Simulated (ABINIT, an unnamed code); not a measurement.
# Rb3Sb (Fm-3m): Bethe-Salpeter spectra with ABINIT, part 2 of 2

Aim: the absorption spectrum of Rb3Sb (Fm-3m) with electron-hole interaction, and what each part of the kernel does.

ABINIT 10.8.3 and the unnamed code; LDA and many-body steps on it, plane waves. Known limits of the many-body steps: not at the basis limit; screening runs away on this mesh; no spin-orbit coupling; coarse k mesh; bindings not settled in the k mesh.

So far. Step 9 (Dielectric constant by perturbation theory): The field response gives a mean ε∞ of 8.48, which the model screening below takes as its input. Step 11 (Empty states on the mesh, 4×4×4 mesh, 41 bands): On this mesh the gap is 0.520 eV.

## 13. Empty states on the mesh, 4×4×4 mesh, 41 bands

This step: DFT, LDA, plane waves, norm-conserving pseudopotentials.

run.abi

```
acell 3*1.0 Angstrom
rprim 
  0.000000000000 4.431586290100 4.431586290100
  4.431586290100 0.000000000000 4.431586290100
  4.431586290100 4.431586290100 0.000000000000
ntypat 2
znucl 37 51
natom 4
typat 1 1 1 2
xred 
  0.000000000000 0.000000000000 0.000000000000
  0.750000000000 0.750000000000 0.750000000000
  0.250000000000 0.250000000000 0.250000000000
  0.500000000000 0.500000000000 0.500000000000
pp_dirpath "pseudos"
pseudos "Rb.upf, Sb.upf"
ecut 40
ngkpt 4 4 4
nshiftk 1
shiftk 0.11 0.21 0.31
kptopt 3
chksymbreak 0
iscf -2
irdden 1
istwfk *1
nband 41
nbdbuf 4
tolwfr 1e-09
nstep 60
prtvol 0
indata_prefix "in"
outdata_prefix "out"
tmpdata_prefix "tmp"
```

Launch:

```
$ OMP_NUM_THREADS=1 mpirun -n 4 abinit run.abi > log
```

Numbers from this step:

- gap: 0.5203 eV
- k of the valence top: 0.0275, -0.4475, -0.4225
- k of the conduction bottom: 0.0275, 0.0525, 0.0775
- least direct gap: 0.6705 eV
- k points computed: 64
- lowest point of the top converged band, above the valence top: 5.680 eV

On this mesh the gap is 0.520 eV.

## 14. Denser, shifted k mesh (4×4×4)

This step: Bethe-Salpeter equation on LDA with a scissors shift, plane waves, norm-conserving pseudopotentials.

run.abi: that of step 13 with these lines changed.

```diff
@@ -22,10 +22,23 @@
 chksymbreak 0
-iscf -2
+istwfk *1
+occopt 1
+irdwfk 1
+optdriver 99
+bs_calctype 1
+mbpt_sciss 0.588 eV
+bs_loband 23
+nband 36
+bs_exchange_term 1
+bs_coulomb_term 21
+bs_coupling 0
+bs_algorithm 2
+bs_freq_mesh 0 7 0.05 eV
+zcut 0.15 eV
+ecuteps 3
+ecutwfn 20
+inclvkb 2
+mdf_epsinf 8.48
 irdden 1
-istwfk *1
-nband 41
-nbdbuf 4
-tolwfr 1e-09
-nstep 60
-prtvol 0
+bs_haydock_niter 300
+bs_haydock_tol -0.02 0
 indata_prefix "in"
```

This step gave:

```
direct gap of the transition levels : 1.258 eV
transitions in the window           : 2112
Coulomb term of one mesh cell       : 0.2158 eV
```

## 15. Window without empty bands

run.abi: that of step 14 with these lines changed.

```diff
@@ -17,6 +17,6 @@
 ecut 40
-ngkpt 4 4 4
+ngkpt 2 2 2
 nshiftk 1
-shiftk 0.11 0.21 0.31
-kptopt 3
+shiftk 0 0 0
+kptopt 1
 chksymbreak 0
@@ -29,16 +29,13 @@
 bs_loband 23
-nband 36
+nband 25
 bs_exchange_term 1
-bs_coulomb_term 21
+bs_coulomb_term 11
 bs_coupling 0
-bs_algorithm 2
-bs_freq_mesh 0 7 0.05 eV
+bs_algorithm 1
+bs_freq_mesh 0 4 0.05 eV
 zcut 0.15 eV
-ecuteps 3
+ecuteps 3.6
 ecutwfn 20
 inclvkb 2
-mdf_epsinf 8.48
-irdden 1
-bs_haydock_niter 300
-bs_haydock_tol -0.02 0
+irdscr 1
 indata_prefix "in"
```

The run stopped with an error.

The program's words: BSp%nbnds cannot be smaller than homo while BSp%nbnds = 25 and Dtset%nelect =    50.00

The fault put into this input: window without empty bands.

## 16. The runs together

```
                                   run   mesh  transitions  broadening (eV)  direct gap (eV)  lowest state (eV)  binding (eV)  mesh cell's term (eV)  tallest peak (eV)  height
                              excitons  2×2×2          264             0.15            1.028              1.036        -0.009                  0.032               1.05     188
            triplet (no exchange term)  2×2×2           72             0.15            1.028              0.969         0.059                  0.032                  -       -
                   beyond Tamm-Dancoff  2×2×2           72             0.15            1.028              1.030        -0.002                  0.032               1.05     178
RPA with local fields (no direct term)  2×2×2          264             0.15            1.028                  -             -                      -               1.75    29.5
                       model screening  2×2×2          264             0.15            1.028                  -             -                  0.432               0.70     180
        denser, shifted k mesh (4×4×4)  4×4×4         2112             0.15            1.258                  -             -                  0.216               2.90    9.57
        denser, shifted k mesh (4×4×4)  4×4×4         2112             0.15            1.258                  -             -                  0.216               2.90    9.57
```

## 17. Summary of results

```
excitons                               : lowest state 1.036 eV (not settled in the k mesh)
triplet (no exchange term)             : lowest state 0.969 eV (not settled in the k mesh)
beyond Tamm-Dancoff                    : lowest state 1.030 eV (not settled in the k mesh)
RPA with local fields (no direct term) : tallest peak 1.8 eV
model screening                        : tallest peak 0.7 eV
denser, shifted k mesh (4×4×4)         : tallest peak 2.9 eV
denser, shifted k mesh (4×4×4)         : tallest peak 2.9 eV
```

In words: On the 2×2×2 mesh the lowest exciton lies at 1.036 eV, -0.009 eV below the direct gap; one cell of the mesh carries a screened Coulomb term of 0.03 eV, so this binding is not shown settled. Triplet (no exchange term), against «excitons (2×2×2)»: the lowest state moves by −0.068 eV (keys changed: nband, bs_exchange_term and bs_freq_mesh). Triplets are dark. Beyond Tamm-Dancoff, against «excitons (2×2×2)»: the lowest state moves by −0.006 eV (keys changed: nband, bs_coupling and bs_freq_mesh). RPA with local fields (no direct term), against «excitons (2×2×2)»: the tallest peak goes from 1.05 eV to 1.75 eV (keys changed: bs_coulomb_term, bs_algorithm, bs_haydock_niter and bs_haydock_tol). Model screening, against «excitons (2×2×2)»: the tallest peak goes from 1.05 eV to 0.70 eV (keys changed: bs_coulomb_term, bs_algorithm, irdscr, mdf_epsinf, irdden, bs_haydock_niter and bs_haydock_tol). Denser, shifted k mesh (4×4×4), against «model screening (2×2×2)»: the tallest peak goes from 0.70 eV to 2.90 eV (keys changed: ngkpt, shiftk, kptopt and ecuteps). Denser, shifted k mesh (4×4×4), against «denser, shifted k mesh (4×4×4)»: the tallest peak stays. For «beyond Tamm-Dancoff» the program prints the energy to 0.01 eV alone, so further digits and smaller shifts mean nothing. A rigid shift treats all transitions alike. In the G0W0 table the openings from the upper filled bands to the empty bands at the same k run from +0.48 to +0.58 eV (median +0.57), where the shift is +0.59 eV, so peaks stand off by such differences. Lines within a few meV of each other can be one level split by numerical noise, or distinct levels. Screening is static and electronic alone, and only transitions inside the band window count. The 2×2×2 mesh is coarse for this cell, which bears on the long-range parts of exchange and screening. The many-body steps are scalar-relativistic: spin-orbit coupling is not in them.

[Paths, hosts, dates, memory and timing lines, banners, echoed tables and standing remarks are left out of the program output.]

[Logs are printed without paths, hosts, clocks, repeated set-up lines and the standing remarks that a program may print on its own settings, such as how far it seeks lower states.]

[Runs of the session that timed out or met a known fault of the program may be left out.]

[Hosts, paths, dates, database ids (printed as entryN), source tags and the programs' standing remarks are cut or masked in the printed files.]

[G0W0 gaps are taken among the corrected bands and points alone; a level outside them can change the order at an edge.]

[Where the unnamed code stands beside ABINIT at settings called matched, ABINIT's density can come from a denser mesh and the files from another edition; pairs whose starting gaps differed by over 0.03 eV were left out, so agreement reads better than it is.]
